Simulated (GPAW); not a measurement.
# Cost against accuracy in the optics of BaTiO3, part 2 of 2

How far do the settings move the optical read-outs of BaTiO3?

GPAW 26.7.0; DFT, PBE, plane-wave PAW (GPAW data sets), scalar-relativistic, RPA, optical limit.

So far, electronic dielectric constant ε∞, mean over x, y and z (by symmetry where fewer were run): step 3 (dielectric function, RPA) 6.07.

## Step 7: ALDA kernel with scissors of 0.5 eV

Level of this step: DFT, PBE, plane-wave PAW (GPAW data sets), scalar-relativistic, linear-response TDDFT with the ALDA kernel, optical limit (GPAW).

Contents of df.py:

```python
from gpaw.response.df import DielectricFunction

df = DielectricFunction('full.gpw', frequencies={'type': 'nonlinear', 'domega0': 0.03, 'omega2': 8},
                        ecut=70,
                        eta=0.12,
                        nbands=56,
                        eshift=0.5,
                        txt='df.txt')
for direction in ['x']:
    df.get_dielectric_function(xc='ALDA', direction=direction, filename=f'df_{direction}.csv')
```

Command:

```console
$ OMP_NUM_THREADS=1 python df.py
```

What it wrote:

```text
Using integrator: PointIntegrator
NonLinearFrequencyDescriptor(from 0.000 to 90.926 eV, 532 points)
Nonperiodic BCs:  [False False False]
Using integrator: PointIntegrator
NonLinearFrequencyDescriptor(from 0.000 to 90.926 eV, 532 points)
Nonperiodic BCs:  [False False False]

Calculating chi0 body with:
    Ground state adapter containing:
    Number of spins: 1
    Number of kpoints: 512
    Number of irreducible kpoints: 35
    Number of completely occupied states: 20
    Number of partially occupied states: 20

    Linear response parametrization:
    q_c: [0.0, 0.0, 0.0]
[...]
Calculating chi0 optical extensions with:
    Ground state adapter containing:
    Number of spins: 1
    Number of kpoints: 512
    Number of irreducible kpoints: 35
    Number of completely occupied states: 20
    Number of partially occupied states: 20

    Linear response parametrization:
    Number of frequency points: 532
    Planewave cutoff: 70.0
    Number of bands: 56
    Number of planewaves: 81
    Broadening (eta): 0.12
Integrating chi0 head and wings.

Symmetries of q_c:
    Direct symmetries (Uq -> q): 48
    Indirect symmetries (TUq -> q): 0
In total 48 allowed symmetries.

35 groups of equivalent kpoints. 93.1640625% reduction.

Integral kind: spectral function wings
```

It took 20 s on 1 thread of Arm Neoverse V2, shared host; peak memory 1.2 GiB.

Numbers from this step:

```
electronic dielectric constant ε∞, mean over x, y and z (by symmetry where fewer were run) : 5.745
main peak of Im epsilon, first axis                                                        : 4.500 eV
```

The Im ε has structure finer than the step of the table below, so its rows give means over 0.25 eV, whole bins alone (the curve runs from 0 to 14.0 eV). Peaks (eV: height): base run 3.343: 5.36, 3.980: 7.46, 7.210: 4.71, 8.392: 4.65; ALDA kernel with scissors of 0.5 eV 3.850: 5.46, 4.516: 7.66, 7.670: 4.77, 8.895: 4.79.

The runs together. The Im ε by photon energy; means over each step:

```
photon energy (eV)  base run  ALDA kernel with scissors of 0.5 eV
              0.25    0.0143                              0.00979
              0.50    0.0296                               0.0200
              0.75    0.0473                               0.0313
              1.00    0.0697                               0.0445
              1.25     0.101                               0.0606
              1.50     0.156                               0.0818
              1.75     0.315                                0.113
              2.00     0.706                                0.168
              2.25      1.02                                0.330
              2.50      1.80                                0.723
              2.75      2.60                                 1.05
              3.00      3.36                                 1.85
              3.25      4.74                                 2.66
              3.50      4.52                                 3.44
              3.75      5.77                                 4.86
              4.00      7.31                                 4.65
              4.25      7.04                                 5.97
              4.50      5.64                                 7.53
              4.75      4.10                                 7.19
              5.00      3.86                                 5.71
              5.25      2.92                                 4.14
              5.50      2.64                                 3.88
              5.75      2.95                                 2.93
              6.00      2.97                                 2.64
              6.25      2.97                                 2.95
              6.50      3.03                                 3.00
              6.75      4.25                                 3.00
              7.00      4.38                                 3.10
              7.25      4.57                                 4.34
              7.50      3.88                                 4.46
              7.75      3.76                                 4.64
              8.00      3.30                                 3.97
              8.25      4.05                                 3.85
              8.50      4.52                                 3.42
              8.75      4.44                                 4.25
              9.00      4.57                                 4.64
              9.25      4.12                                 4.50
              9.50      3.71                                 4.60
              9.75      3.92                                 4.12
             10.00      3.77                                 3.75
             10.25      3.41                                 3.99
             10.50      3.77                                 3.79
             10.75      2.82                                 3.45
             11.00      2.53                                 3.73
             11.25      2.61                                 2.76
             11.50      2.34                                 2.51
             11.75      2.19                                 2.57
             12.00      1.78                                 2.27
             12.25      1.48                                 2.09
             12.50      1.25                                 1.71
             12.75      1.01                                 1.43
             13.00     0.871                                 1.22
             13.25     0.818                                0.996
             13.50     0.700                                0.871
             13.75     0.705                                0.832
```

ε∞ goes from 6.07 to 5.75 and the main peak goes from 4.00 to 4.50 eV, at about the same cost with the bands' step included (this step alone took 20 s, against 16 s). Kernel and scissors change together here, so their effects are mixed.

## Step 8: ALDA kernel with scissors of 1 eV

The adiabatic LDA kernel adds short-range exchange and correlation to the response; in crystals it binds no excitons.

Edit df.py of step 7 so:

```diff
@@ -6,3 +6,3 @@
                         nbands=56,
-                        eshift=0.5,
+                        eshift=1,
                         txt='df.txt')
```

Command:

```console
$ OMP_NUM_THREADS=1 python df.py
```

What it wrote:

```text
Using integrator: PointIntegrator
NonLinearFrequencyDescriptor(from 0.000 to 90.926 eV, 532 points)
Nonperiodic BCs:  [False False False]
Using integrator: PointIntegrator
NonLinearFrequencyDescriptor(from 0.000 to 90.926 eV, 532 points)
Nonperiodic BCs:  [False False False]

Calculating chi0 body with:
    Ground state adapter containing:
    Number of spins: 1
    Number of kpoints: 512
    Number of irreducible kpoints: 35
    Number of completely occupied states: 20
    Number of partially occupied states: 20

    Linear response parametrization:
    q_c: [0.0, 0.0, 0.0]
[...]
Calculating chi0 optical extensions with:
    Ground state adapter containing:
    Number of spins: 1
    Number of kpoints: 512
    Number of irreducible kpoints: 35
    Number of completely occupied states: 20
    Number of partially occupied states: 20

    Linear response parametrization:
    Number of frequency points: 532
    Planewave cutoff: 70.0
    Number of bands: 56
    Number of planewaves: 81
    Broadening (eta): 0.12
Integrating chi0 head and wings.

Symmetries of q_c:
    Direct symmetries (Uq -> q): 48
    Indirect symmetries (TUq -> q): 0
In total 48 allowed symmetries.

35 groups of equivalent kpoints. 93.1640625% reduction.

Integral kind: spectral function wings
```

The job ended after 21 s (1 thread; peak memory 1.2 GiB).

Read-outs, printed or worked out from the files:

* electronic dielectric constant ε∞, mean over x, y and z (by symmetry where fewer were run): 5.395
* main peak of Im epsilon, first axis: 4.997 eV

The Im ε has structure finer than the step of the table below, so its rows give means over 0.25 eV, whole bins alone (the curve runs from 0 to 14.0 eV). Peaks (eV: height): base run 3.343: 5.36, 3.980: 7.46, 7.210: 4.71, 8.392: 4.65; ALDA kernel with scissors of 1 eV 4.334: 5.52, 4.981: 7.69, 8.208: 4.79, 9.350: 4.82.

The runs together. The Im ε by photon energy; means over each step:

```
photon energy (eV)  base run  ALDA kernel with scissors of 1 eV
              0.25    0.0143                            0.00701
              0.50    0.0296                             0.0143
              0.75    0.0473                             0.0220
              1.00    0.0697                             0.0307
              1.25     0.101                             0.0407
              1.50     0.156                             0.0527
              1.75     0.315                             0.0679
              2.00     0.706                             0.0884
              2.25      1.02                              0.119
              2.50      1.80                              0.173
              2.75      2.60                              0.335
              3.00      3.36                              0.729
              3.25      4.74                               1.05
              3.50      4.52                               1.85
              3.75      5.77                               2.66
              4.00      7.31                               3.44
              4.25      7.04                               4.87
              4.50      5.64                               4.65
              4.75      4.10                               5.97
              5.00      3.86                               7.53
              5.25      2.92                               7.20
              5.50      2.64                               5.70
              5.75      2.95                               4.15
              6.00      2.97                               3.89
              6.25      2.97                               2.93
              6.50      3.03                               2.64
              6.75      4.25                               2.96
              7.00      4.38                               3.00
              7.25      4.57                               3.00
              7.50      3.88                               3.10
              7.75      3.76                               4.34
              8.00      3.30                               4.46
              8.25      4.05                               4.65
              8.50      4.52                               3.97
              8.75      4.44                               3.85
              9.00      4.57                               3.42
              9.25      4.12                               4.24
              9.50      3.71                               4.64
              9.75      3.92                               4.50
             10.00      3.77                               4.60
             10.25      3.41                               4.13
             10.50      3.77                               3.74
             10.75      2.82                               3.98
             11.00      2.53                               3.79
             11.25      2.61                               3.45
             11.50      2.34                               3.73
             11.75      2.19                               2.75
             12.00      1.78                               2.52
             12.25      1.48                               2.56
             12.50      1.25                               2.27
             12.75      1.01                               2.09
             13.00     0.871                               1.71
             13.25     0.818                               1.43
             13.50     0.700                               1.22
             13.75     0.705                              0.997
```

ε∞ goes from 6.07 to 5.39 and the main peak goes from 4.00 to 5.00 eV, at about the same cost with the bands' step included (this step alone took 21 s, against 16 s). Kernel and scissors change together here, so their effects are mixed.

## Step 9: The ladder

Times include the step that made the bands; memory is that of the last step alone.

Times are for 1 thread of Arm Neoverse V2, shared host. The runs compared:

```
no.                                  run  electronic dielectric constant ε∞, mean over x, y and z (by symmetry where fewer were run)  main peak of Im epsilon, first axis (eV)   time  memory (GiB)
  1             dielectric function, RPA                                                                                       6.073                                     3.999   95 s          0.46
  2                     scissors of 2 eV                                                                                       4.783                                     6.004   95 s          0.46
  3                     scissors of 3 eV                                                                                       4.388                                     7.006   95 s          0.46
  4                          ALDA kernel                                                                                       6.175                                     3.996   99 s           1.2
  5  ALDA kernel with scissors of 0.5 eV                                                                                       5.745                                     4.500   99 s           1.2
  6    ALDA kernel with scissors of 1 eV                                                                                       5.395                                     4.997  100 s           1.2
```

## Step 10: Results

```
electronic dielectric constant ε∞, mean over x, y and z (by symmetry where fewer were run) (RPA) : 6.07
main peak of Im epsilon, first axis                                                              : 4.00 eV
```

In words: ε∞ moves most in “scissors of 3 eV” (-28 %), “scissors of 2 eV” (-21 %) and “ALDA kernel with scissors of 1 eV” (-11 %). On the mesh the gap is 1.78 eV and the least direct gap 1.91 eV, so on this mesh the band edges lie at different points. Across the runs of step 9 the electronic dielectric constant ε∞, mean over x, y and z (by symmetry where fewer were run) runs from 4.39 (scissors of 3 eV) to 6.17 (ALDA kernel). In the base spectrum excitons and phonon-assisted transitions are missing; PBE gaps are as a rule too small, which pulls the onset down and ε∞ up. Spin-orbit coupling is left out although heavy atoms are present. The sum runs over mesh points, so small or evenly spaced maxima can still be ripples of the mesh. In this version of GPAW the matrix elements of the optical limit are incomplete, which can lower ε − 1 by up to a tenth where first-row anions or d states rule, and shift it by more in d metals.

[Machine, clock and banner lines and Python warnings are left out of the logs.]

[Logs are printed without paths, hosts, clocks, repeated set-up lines and the standing remarks that a program may print on its own settings, such as how far it seeks lower states.]

[Hosts, paths, dates, database ids (printed as entryN), source tags and the programs' standing remarks are cut or masked in the printed files.]
